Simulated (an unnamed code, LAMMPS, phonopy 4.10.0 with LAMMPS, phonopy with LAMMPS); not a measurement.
# WS2 (P-3m1): interatomic potentials against DFT phonons, part 2 of 3

How near do fitted potentials come to DFT for the vibrations of WS2 (P-3m1)?

unnamed code; DFT LDA, scalar-relativistic, plane waves, PAW (first level; the others are named where they enter).

So far, highest frequency (cm⁻¹): step 5 (reference phonons by linear response) 442.

## 8. Force constants by phonopy, LAMMPS modified Stillinger-Weber (dichalcogenides) (own cell)

Forces over shifts give the constants, symmetry fills in the rest, and the drift of the forces is removed so that the acoustic modes vanish at Γ. Only wavevectors that fit the supercell are exact.

phonons.py

```python
import numpy as np
import phonopy

ph = phonopy.load('phonopy_disp.yaml', produce_fc=False, is_nac=False)
f = np.load('forces.npy')
ph.forces = f - f.mean(axis=1, keepdims=True)
ph.produce_force_constants()
ph.symmetrize_force_constants()
ph.run_mesh([4, 4, 1], is_gamma_center=True)
for q, w, x in zip(ph.mesh.qpoints, ph.mesh.weights, ph.mesh.frequencies):
    print('q', np.round(q, 4), 'weight', w, 'THz', np.round(x, 3))
ph.run_mesh([15, 15, 15], is_gamma_center=True)
ph.run_thermal_properties(temperatures=[100, 300], cutoff_frequency=0.05)
for t, F, S, C in zip(*ph.thermal_properties.thermal_properties):
    print(f'T {t:.0f} K  F {F:.3f} kJ/mol  S {S:.3f} J/K/mol  Cv {C:.3f} J/K/mol')
```

Command:

```console
$ python phonons.py
```

Numbers from this step:

```yaml
mean_frequency: 287 cm⁻¹
debye_temperature_second_moment: 578 K
logarithmic_mean_frequency: 250.6 cm⁻¹
highest_optical_zone_centre_mode_no_lo_to_term: 486.3 cm⁻¹
lowest_optical_zone_centre_mode: -0.01 cm⁻¹
lowest_mode_on_the_q_mesh_acoustic_ones_at_the_zone_centre_apart: -0.01 cm⁻¹
zero_point_energy_per_atom: 53.34 meV
heat_capacity_at_300_k: 20.97 J/(mol atoms K)
vibrational_entropy_at_300_k: 22.56 J/(mol atoms K)
```

No LO-TO term; unit eigenvectors of the mass-weighted matrix. The modes at Γ (shares of kinetic energy by element, %):

| mode | frequency (cm⁻¹) | W % | S % |
| --- | --- | --- | --- |
| 1 | 0.0 | 74 | 26 |
| 2 | 0.0 | 74 | 26 |
| 3 | 0.0 | 74 | 26 |
| 4 | 0.0 | 74 | 26 |
| 5 | 0.0 | 74 | 26 |
| 6 | 0.0 | 74 | 26 |
| 7 | 276.9 | 0 | 100 |
| 8 | 276.9 | 0 | 100 |
| 9 | 276.9 | 0 | 100 |
| 10 | 276.9 | 0 | 100 |
| 11 | 350.1 | 26 | 74 |
| 12 | 350.1 | 26 | 74 |
| 13 | 350.1 | 26 | 74 |
| 14 | 350.1 | 26 | 74 |
| 15 | 461.6 | 0 | 100 |
| 16 | 461.6 | 0 | 100 |
| 17 | 486.3 | 26 | 74 |
| 18 | 486.3 | 26 | 74 |

Displacements in mode 9 (276.9 cm⁻¹), the largest set to 1:
```
W1   0.00  0.00  0.00
W2   0.00  0.00  0.00
S3   0.02 -1.00  0.00
S4   0.02 -0.95  0.00
S5  -0.02  1.00  0.00
S6  -0.02  0.95  0.00
```

Displacements in mode 11 (350.1 cm⁻¹), the largest set to 1:
```
W1   0.01 -0.35  0.00
W2   0.01 -0.35  0.00
S3  -0.04  1.00  0.00
S4  -0.04  1.00  0.00
S5  -0.04  1.00  0.00
S6  -0.04  1.00  0.00
```

Frequencies (cm⁻¹) at each irreducible wavevector; negative means imaginary. Frequencies by wavevector:

| q (fractions) | star | mode 1 | mode 2 | mode 3 | mode 4 | mode 16 | mode 17 | mode 18 |
| --- | --- | --- | --- | --- | --- | --- | --- | --- |
| 0 0 0 | 1 | -0.01 | -0.01 | 0 | 0 | 461.6 | 486.3 | 486.3 |
| 0.25 0 0 | 6 | 83.81 | 83.81 | 91.56 | 91.56 | 450.3 | 452.9 | 452.9 |
| -0.5 0 0 | 3 | 132.9 | 132.9 | 174.9 | 174.9 | 406.5 | 435 | 435 |
| 0.25 0.25 0 | 6 | 156.2 | 156.2 | 157.7 | 157.7 | 399.3 | 436.3 | 436.3 |

Phonopy, no LO-TO term. Phonon branches along the path, in cm⁻¹:

| point | branch 1 | branch 2 | branch 3 | branch 4 | branch 15 | branch 16 | branch 17 | branch 18 |
| --- | --- | --- | --- | --- | --- | --- | --- | --- |
| Γ | 0 | 0 | 0 | 0 | 462 | 462 | 486 | 486 |
| halfway | 84 | 84 | 92 | 92 | 450 | 450 | 453 | 453 |
| M | 133 | 133 | 175 | 175 | 406 | 406 | 435 | 435 |
| halfway | 154 | 154 | 171 | 171 | 395 | 395 | 433 | 433 |
| K | 172 | 172 | 175 | 175 | 379 | 379 | 430 | 430 |
| halfway | 101 | 101 | 113 | 113 | 440 | 440 | 450 | 450 |
| Γ | 0 | 0 | 0 | 0 | 462 | 462 | 486 | 486 |
| halfway | 0 | 0 | 0 | 0 | 462 | 462 | 486 | 486 |
| A | 0 | 0 | 0 | 0 | 462 | 462 | 486 | 486 |
| halfway | 84 | 84 | 92 | 92 | 450 | 450 | 453 | 453 |
| L | 133 | 133 | 175 | 175 | 406 | 406 | 435 | 435 |
| halfway | 154 | 154 | 171 | 171 | 395 | 395 | 433 | 433 |
| H | 172 | 172 | 175 | 175 | 379 | 379 | 430 | 430 |
| halfway | 101 | 101 | 113 | 113 | 440 | 440 | 450 | 450 |
| A | 0 | 0 | 0 | 0 | 462 | 462 | 486 | 486 |
| jump to L | 133 | 133 | 175 | 175 | 406 | 406 | 435 | 435 |
| halfway | 133 | 133 | 175 | 175 | 406 | 406 | 435 | 435 |
| M | 133 | 133 | 175 | 175 | 406 | 406 | 435 | 435 |
| jump to H | 172 | 172 | 175 | 175 | 379 | 379 | 430 | 430 |
| halfway | 172 | 172 | 175 | 175 | 379 | 379 | 430 | 430 |
| K | 172 | 172 | 175 | 175 | 379 | 379 | 430 | 430 |

The phonon density of states has structure finer than the step of the table below, so its rows give means over 10 cm⁻¹, whole bins alone (the curve runs from -10 to 511 cm⁻¹). Peaks (cm⁻¹: height): S 284.9: 0.0983, 340.6: 0.182, 435.6: 0.0941; W 137.4: 0.0457, 170.2: 0.0656, 189.8: 0.0578, 343.8: 0.0278.

Phonopy on the run's constants, 21x21x5 mesh, Gaussian sigma 3.7 cm-1. The phonon density of states by wavenumber; means over each step; values in 1/cm⁻¹/cell:

| wavenumber (cm⁻¹) | S | W |
| --- | --- | --- |
| 0 | 7.4e-4 | 0.00207 |
| 10 | 0.00135 | 0.00368 |
| 20 | 0.00186 | 0.00499 |
| 30 | 0.00269 | 0.00726 |
| 40 | 0.00263 | 0.00690 |
| 50 | 0.00346 | 0.00956 |
| 60 | 0.00392 | 0.0107 |
| 70 | 0.00384 | 0.0109 |
| 80 | 0.00553 | 0.0162 |
| 90 | 0.00455 | 0.0137 |
| 100 | 0.00656 | 0.0210 |
| 110 | 0.00627 | 0.0216 |
| 120 | 0.00792 | 0.0291 |
| 130 | 0.00908 | 0.0378 |
| 140 | 0.00936 | 0.0412 |
| 150 | 0.00830 | 0.0389 |
| 160 | 0.0100 | 0.0477 |
| 170 | 0.0121 | 0.0592 |
| 180 | 0.00414 | 0.0383 |
| 190 | 0.00292 | 0.0511 |
| 200 | 7.6e-4 | 0.0196 |
| 210 | 1.3e-5 | 4.9e-4 |
| 220 | 0 | 0 |
| 230 | 0 | 0 |
| 240 | 0 | 0 |
| 250 | 0 | 0 |
| 260 | 1.1e-5 | 0 |
| 270 | 0.00684 | 3.2e-6 |
| 280 | 0.0693 | 2.1e-4 |
| 290 | 0.0771 | 0.00120 |
| 300 | 0.0389 | 0.00212 |
| 310 | 0.0315 | 0.00276 |
| 320 | 0.0530 | 0.00492 |
| 330 | 0.0917 | 0.0121 |
| 340 | 0.164 | 0.0240 |
| 350 | 0.126 | 0.0196 |
| 360 | 0.0550 | 0.00419 |
| 370 | 0.0146 | 0.00104 |
| 380 | 0.00847 | 2.9e-4 |
| 390 | 0.0169 | 0.00129 |
| 400 | 0.0265 | 0.00336 |
| 410 | 0.0293 | 0.00463 |
| 420 | 0.0205 | 0.00360 |
| 430 | 0.0569 | 0.00424 |
| 440 | 0.0806 | 0.00478 |
| 450 | 0.0606 | 0.00410 |
| 460 | 0.0423 | 0.00338 |
| 470 | 0.0118 | 0.00298 |
| 480 | 0.00789 | 0.00264 |
| 490 | 0.00203 | 7.0e-4 |
| 500 | 2.0e-5 | 5.6e-6 |

Harmonic thermodynamic functions per atom, summed by phonopy over a mesh off the zone centre; melting is ignored. Thermodynamic functions:

| T (K) | F_vib (meV/atom) | S (J/mol-atom/K) | C_V (J/mol-atom/K) |
| --- | --- | --- | --- |
| 0 | 53.34 | 0 | 0 |
| 50 | 52.99 | 1.791 | 3.107 |
| 100 | 51.12 | 5.644 | 8.776 |
| 200 | 40.54 | 14.73 | 17.37 |
| 300 | 21.06 | 22.56 | 20.97 |
| 400 | -5.69 | 28.84 | 22.56 |
| 500 | -38.33 | 33.97 | 23.37 |
| 600 | -75.83 | 38.28 | 23.83 |
| 700 | -117.5 | 41.97 | 24.12 |
| 800 | -162.7 | 45.21 | 24.31 |
| 900 | -211.1 | 48.08 | 24.44 |
| 1000 | -262.2 | 50.66 | 24.53 |

The highest mode goes from 442 cm⁻¹ in the first level to 486 cm⁻¹, in a cell 0.2 % larger. More than three modes vanish at Γ: this model has no forces between some parts of the cell, so their spacing is that of the start.

## 9. The two compared: unnamed-code LDA and LAMMPS modified Stillinger-Weber (dichalcogenides) (own cell)

Modes are matched by rank at each shared wavevector, so modes of unlike symmetry can be paired where their order differs.

Worked out from the results:

```
root-mean-square difference             : 24.76 cm⁻¹
largest difference                      : 50.28 cm⁻¹
root-mean-square difference on the path : 23.6 cm⁻¹
largest difference on the path          : 50.2 cm⁻¹
```

The 12 of 69 modes that differ most. Frequencies side by side:

| q (reciprocal lattice) | mode | unnamed-code LDA (cm⁻¹) | LAMMPS modified Stillinger-Weber (dichalcogenides) (own cell) (cm⁻¹) |
| --- | --- | --- | --- |
| 0 0 0 | 15 | 419.9 | 461.6 |
| 0 0 0 | 16 | 422 | 461.6 |
| 0 0 0 | 17 | 440.8 | 486.3 |
| 0 0 0 | 18 | 442.1 | 486.3 |
| 0 0.25 0 | 15 | 400.1 | 450.3 |
| 0 0.25 0 | 16 | 401.3 | 450.3 |
| 0 0.25 0 | 17 | 413.8 | 452.9 |
| 0 0.25 0 | 18 | 415.8 | 452.9 |
| 0 -0.5 0 | 7 | 323.6 | 286.7 |
| 0 -0.5 0 | 8 | 325.1 | 286.7 |
| 0.25 0.25 0 | 7 | 337.6 | 303.8 |
| 0.25 0.25 0 | 8 | 339.1 | 303.8 |

Lines: unnamed-code LDA. Phonon branches along the path, in cm⁻¹:

| point | branch 1 | branch 2 | branch 3 | branch 4 | branch 15 | branch 16 | branch 17 | branch 18 |
| --- | --- | --- | --- | --- | --- | --- | --- | --- |
| Γ | 0 | 0 | 0 | 20 | 420 | 422 | 441 | 442 |
| halfway | 78 | 80 | 98 | 100 | 400 | 401 | 414 | 416 |
| M | 131 | 132 | 142 | 145 | 374 | 374 | 410 | 410 |
| halfway | 144 | 146 | 147 | 147 | 370 | 371 | 404 | 404 |
| K | 147 | 147 | 150 | 150 | 364 | 365 | 399 | 399 |
| halfway | 92 | 94 | 120 | 121 | 390 | 391 | 411 | 413 |
| Γ | 0 | 0 | 0 | 20 | 420 | 422 | 441 | 442 |
| halfway | 0 | 0 | 0 | 20 | 420 | 422 | 441 | 442 |
| A | 0 | 0 | 0 | 20 | 420 | 422 | 441 | 442 |
| halfway | 78 | 80 | 98 | 100 | 400 | 401 | 414 | 416 |
| L | 131 | 132 | 142 | 145 | 374 | 374 | 410 | 410 |
| halfway | 144 | 146 | 147 | 147 | 370 | 371 | 404 | 404 |
| H | 147 | 147 | 150 | 150 | 364 | 365 | 399 | 399 |
| halfway | 92 | 94 | 120 | 121 | 390 | 391 | 411 | 413 |
| A | 0 | 0 | 0 | 20 | 420 | 422 | 441 | 442 |
| L | 131 | 132 | 142 | 145 | 374 | 374 | 410 | 410 |
| halfway | 131 | 132 | 142 | 145 | 374 | 374 | 410 | 410 |
| M | 131 | 132 | 142 | 145 | 374 | 374 | 410 | 410 |
| H | 147 | 147 | 150 | 150 | 364 | 365 | 399 | 399 |
| halfway | 147 | 147 | 150 | 150 | 364 | 365 | 399 | 399 |
| K | 147 | 147 | 150 | 150 | 364 | 365 | 399 | 399 |

The same for LAMMPS modified Stillinger-Weber (dichalcogenides) (own cell):

| point | branch 1 | branch 2 | branch 3 | branch 4 | branch 15 | branch 16 | branch 17 | branch 18 |
| --- | --- | --- | --- | --- | --- | --- | --- | --- |
| Γ | 0 | 0 | 0 | 0 | 462 | 462 | 486 | 486 |
| M | 133 | 133 | 175 | 175 | 406 | 406 | 435 | 435 |
| K | 172 | 172 | 175 | 175 | 379 | 379 | 430 | 430 |
| Γ | 0 | 0 | 0 | 0 | 462 | 462 | 486 | 486 |
| A | 0 | 0 | 0 | 0 | 462 | 462 | 486 | 486 |
| L | 133 | 133 | 175 | 175 | 406 | 406 | 435 | 435 |
| H | 172 | 172 | 175 | 175 | 379 | 379 | 430 | 430 |
| A | 0 | 0 | 0 | 0 | 462 | 462 | 486 | 486 |
| L | 133 | 133 | 175 | 175 | 406 | 406 | 435 | 435 |
| M | 133 | 133 | 175 | 175 | 406 | 406 | 435 | 435 |
| H | 172 | 172 | 175 | 175 | 379 | 379 | 430 | 430 |
| K | 172 | 172 | 175 | 175 | 379 | 379 | 430 | 430 |

Differences on the mesh leave out the acoustic modes at Γ and count each listed wavevector once.

The largest difference on the solved modes is 50.3 cm⁻¹, 11 % of the first level's highest frequency, between 400 and 450 cm⁻¹ as paired by rank.

## 10. Thermal expansion, LAMMPS modified Stillinger-Weber (dichalcogenides) (own cell)

Phonon frequencies change with the volume, most of them softening as the cell grows, which shifts the minimum of the free energy with temperature; eight volumes from 97 to 107.5 % of the relaxed one are tried.

qha.py

```python
import os
import numpy as np
from ase.io import read, write
from ase.calculators.lammpslib import LAMMPSlib
import json
from ase import Atoms
from ase.constraints import FixSymmetry
from ase.filters import FrechetCellFilter
from ase.optimize import BFGS
from phonopy import Phonopy, PhonopyQHA
from phonopy.structure.atoms import PhonopyAtoms

def calculator(label):
    return LAMMPSlib(lmpcmds=['pair_style sw/mod maxdelcs 0.25 0.35', 'pair_coeff * * tmd.sw.mod W S'],
                     atom_types={'W': 1, 'S': 2}, lammps_header=['units metal', 'atom_style atomic', 'atom_modify map array sort 0 0'], log_file=label + '.lammps', keep_alive=True)

def forces_on(cells, stem):
    out = []
    for i, c in enumerate(cells):
        if c is None:
            out.append(np.zeros((natoms, 3)))
            continue
        atoms = Atoms(c.symbols, cell=c.cell, scaled_positions=c.scaled_positions, pbc=True)
        atoms.calc = calculator(stem)
        f = atoms.get_forces()
        out.append(f - f.mean(axis=0))
    return np.array(out)

S = [4, 4, 1]
start = read('POSCAR')
n, natoms = len(start), len(start) * 16
temperatures = np.arange(0, 1011, 10.0)
volumes, energies, F, entropy, cv, top = [], [], [], [], [], []
for x in [0.97, 0.985, 1.0, 1.015, 1.03, 1.045, 1.06, 1.075]:
    atoms = start.repeat(S)
    atoms.set_cell(atoms.cell * x ** (1 / 3), scale_atoms=True)
    atoms.calc = calculator('static')
    atoms.set_constraint(FixSymmetry(atoms, symprec=1e-3))
    BFGS(FrechetCellFilter(atoms, constant_volume=True), logfile=None).run(fmax=0.002, steps=60)
    energy = atoms.get_potential_energy()
    cell = atoms.cell[:] / np.array(S)[:, None]
    unit = PhonopyAtoms(symbols=start.get_chemical_symbols(), cell=cell, positions=atoms.positions[:n])
    ph = Phonopy(unit, supercell_matrix=S, primitive_matrix='P', symprec=1e-4)
    ph.generate_displacements(distance=0.02)
    ph.forces = forces_on(ph.supercells_with_displacements, 'disp')
    ph.produce_force_constants()
    ph.symmetrize_force_constants()
    ph.run_mesh([14, 14, 14])
    low, high = ph.mesh.frequencies.min(), ph.mesh.frequencies.max()
    print(f'V/V0 {x:.3f}  E {energy / 16:.6f} eV  lowest {low:.3f} THz  highest {high:.3f} THz', flush=True)
    if low < -0.05:
        continue
    ph.run_thermal_properties(temperatures=temperatures)
    d = ph.get_thermal_properties_dict()
    volumes.append(atoms.get_volume() / 16)
    energies.append(energy / 16)
    F.append(d['free_energy'])
    entropy.append(d['entropy'])
    cv.append(d['heat_capacity'])
    top.append(high)
if len(volumes) < 5:
    raise RuntimeError('too few stable volumes for a fit')
qha = PhonopyQHA(volumes=volumes, electronic_energies=energies, temperatures=temperatures, free_energy=np.array(F).T,
                 cv=np.array(cv).T, entropy=np.array(entropy).T, eos='vinet', t_max=1000)
print('static bulk modulus', round(qha.bulk_modulus * 160.2177, 2), 'GPa')
rows = list(zip(temperatures, qha.volume_temperature, qha.thermal_expansion, qha.bulk_modulus_temperature, qha.heat_capacity_P_numerical, qha.gruneisen_temperature))
for t, v, a, b, cp, g in rows[::10]:
    print(f'T {t:5.0f} K  V {v:9.4f} A^3  alpha_V {a * 1e6:8.3f} 1e-6/K  B {b:8.2f} GPa  Cp {cp:8.3f} J/K/mol  gamma {g:7.3f}')
json.dump(dict(rows=np.array(rows).tolist(), volumes=volumes, energies=energies, top=top, b0=qha.bulk_modulus * 160.2177), open('qha.json', 'w'))
```

POSCAR

```
W  S 
 1.0000000000000000
     3.1282254201127251    0.0000000000000000    0.0000000000000000
    -1.5641127100563630    2.7091226825818682    0.0000000000000000
     0.0000000000000000    0.0000000000000000   23.3396503999999965
 W   S  
   2   4
Direct
  0.3333333333333333  0.6666666666666666  0.6300935000000000
  0.6666666666666665  0.3333333333333333  0.3699065000000000
  0.3333333333333333  0.6666666666666666  0.3028860000000000
  0.6666666666666665  0.3333333333333333  0.5630724999999999
  0.3333333333333333  0.6666666666666666  0.4369275000000000
  0.6666666666666665  0.3333333333333333  0.6971139999999999
```

Command:

```console
$ python qha.py
```

Volumes computed:

| volume (Å³/atom) | static energy less the lowest (meV/atom) | highest mode on the 14³ mesh (cm⁻¹) |
| --- | --- | --- |
| 31.98 | 0 | 485.5 |
| 32.47 | 0 | 485.5 |
| 32.97 | 0 | 485.5 |
| 33.46 | 0 | 485.5 |
| 33.96 | 0 | 485.5 |
| 34.45 | 0 | 485.5 |
| 34.94 | 0 | 485.5 |
| 35.44 | 0 | 485.6 |

The energy doesn't change with volume: this model has no binding along one direction, so there is no minimum to follow and no expansion is taken.

## 11. Relaxing the atoms, LAMMPS modified Stillinger-Weber (dichalcogenides)

The cell is kept, and the atoms are brought to rest at this level, so that the force constants belong to its own geometry. 

relax.py

```python
import os
import numpy as np
from ase.io import read, write
from ase.calculators.lammpslib import LAMMPSlib
from ase.constraints import FixSymmetry
from ase.optimize import BFGS

def calculator(label):
    return LAMMPSlib(lmpcmds=['pair_style sw/mod maxdelcs 0.25 0.35', 'pair_coeff * * tmd.sw.mod W S'],
                     atom_types={'W': 1, 'S': 2}, lammps_header=['units metal', 'atom_style atomic', 'atom_modify map array sort 0 0'], log_file=label + '.lammps', keep_alive=True)

atoms = read('POSCAR')
atoms.set_constraint(FixSymmetry(atoms, symprec=1e-3))
atoms.calc = calculator('relax')
opt = BFGS(atoms, trajectory='relax.traj')
if not opt.run(fmax=0.002, steps=80):
    raise RuntimeError('relaxation not converged')
print('cell', atoms.cell.cellpar().round(4), 'volume per atom', round(atoms.get_volume() / len(atoms), 4))
```

POSCAR

```
W  S 
 1.0000000000000000
     3.1261000555584504    0.0000000000000000   -0.0000000000000000
    -1.5630500277792252    2.7072820628855632    0.0000000000000000
    -0.0000000000000000    0.0000000000000000   23.3302165220171993
 W   S  
   2   4
Direct
  0.3333333333333333  0.6666666666666666  0.6301305625087652
  0.6666666666666665  0.3333333333333333  0.3698694374912349
  0.3333333333333333  0.6666666666666666  0.3030043917732243
  0.6666666666666665  0.3333333333333333  0.5631539354908391
  0.3333333333333333  0.6666666666666666  0.4368460645091609
  0.6666666666666665  0.3333333333333333  0.6969956082267756
```

Command:

```console
$ python relax.py
```

Hardly anything moved in the relaxation; the energy changed by under 0.2 meV an atom.

Numbers from this step:

```
volume per atom : 32.91 Å³
```

The free energy falls by 0.1 meV an atom, and the optimiser's largest gradient ends at 3.1e-4 eV/Å.

## 12. Displaced cells, LAMMPS modified Stillinger-Weber (dichalcogenides)

forces.py

```python
import os
import numpy as np
from ase.io import read, write
from ase.calculators.lammpslib import LAMMPSlib
from glob import glob

def calculator(label):
    return LAMMPSlib(lmpcmds=['pair_style sw/mod maxdelcs 0.25 0.35', 'pair_coeff * * tmd.sw.mod W S'],
                     atom_types={'W': 1, 'S': 2}, lammps_header=['units metal', 'atom_style atomic', 'atom_modify map array sort 0 0'], log_file=label + '.lammps', keep_alive=True)

forces = []
for name in sorted(glob('POSCAR-*')):
    atoms = read(name, format='vasp')
    atoms.calc = calculator(name.replace('POSCAR', 'disp'))
    forces.append(atoms.get_forces())
    print(name, 'energy', round(atoms.get_potential_energy(), 6), 'eV  largest force', round(float(abs(forces[-1]).max()), 5), 'eV/A', flush=True)
np.save('forces.npy', np.array(forces))
```

POSCAR

```
W  S 
 1.0000000000000000
     3.1261000992072558    0.0000000000000000    0.0000000000000000
    -1.5630500246036276    2.7072821151202939    0.0000000000000000
     0.0000000000000000    0.0000000000000000   23.3302164999999952
 W   S  
   2   4
Direct
  0.3333333333333333  0.6666666666666665  0.6300932000000000
  0.6666666666666667  0.3333333333333333  0.3699068000000000
  0.3333333333333333  0.6666666666666665  0.3028568000000000
  0.6666666666666667  0.3333333333333333  0.5630438000000000
  0.3333333333333333  0.6666666666666665  0.4369562000000001
  0.6666666666666667  0.3333333333333333  0.6971432000000000
```

displace.py

```python
import phonopy
from phonopy.interface.calculator import read_crystal_structure, write_supercells_with_displacements

cell, info = read_crystal_structure('POSCAR', interface_mode='vasp')
ph = phonopy.Phonopy(cell, supercell_matrix=[4, 4, 1], primitive_matrix='P')
ph.generate_displacements(distance=0.02)
write_supercells_with_displacements('vasp', ph.supercell, ph.supercells_with_displacements)
ph.save('phonopy_disp.yaml')
print(len(ph.supercells_with_displacements), 'displaced supercells of', len(ph.supercell), 'atoms')
```

Command:

```console
$ python displace.py
$ python forces.py
```

The largest force components lie between 0.35 and 0.65 eV/Å.

(Part 2 of 3 ends here.)

[Host names and launcher messages were left out of these logs when they were recorded.]

[Logs are printed without paths, hosts, clocks, repeated set-up lines and the standing remarks that a program may print on its own settings, such as how far it seeks lower states.]

[Hosts, paths, dates, database ids (printed as entryN), source tags and the programs' standing remarks are cut or masked in the printed files.]
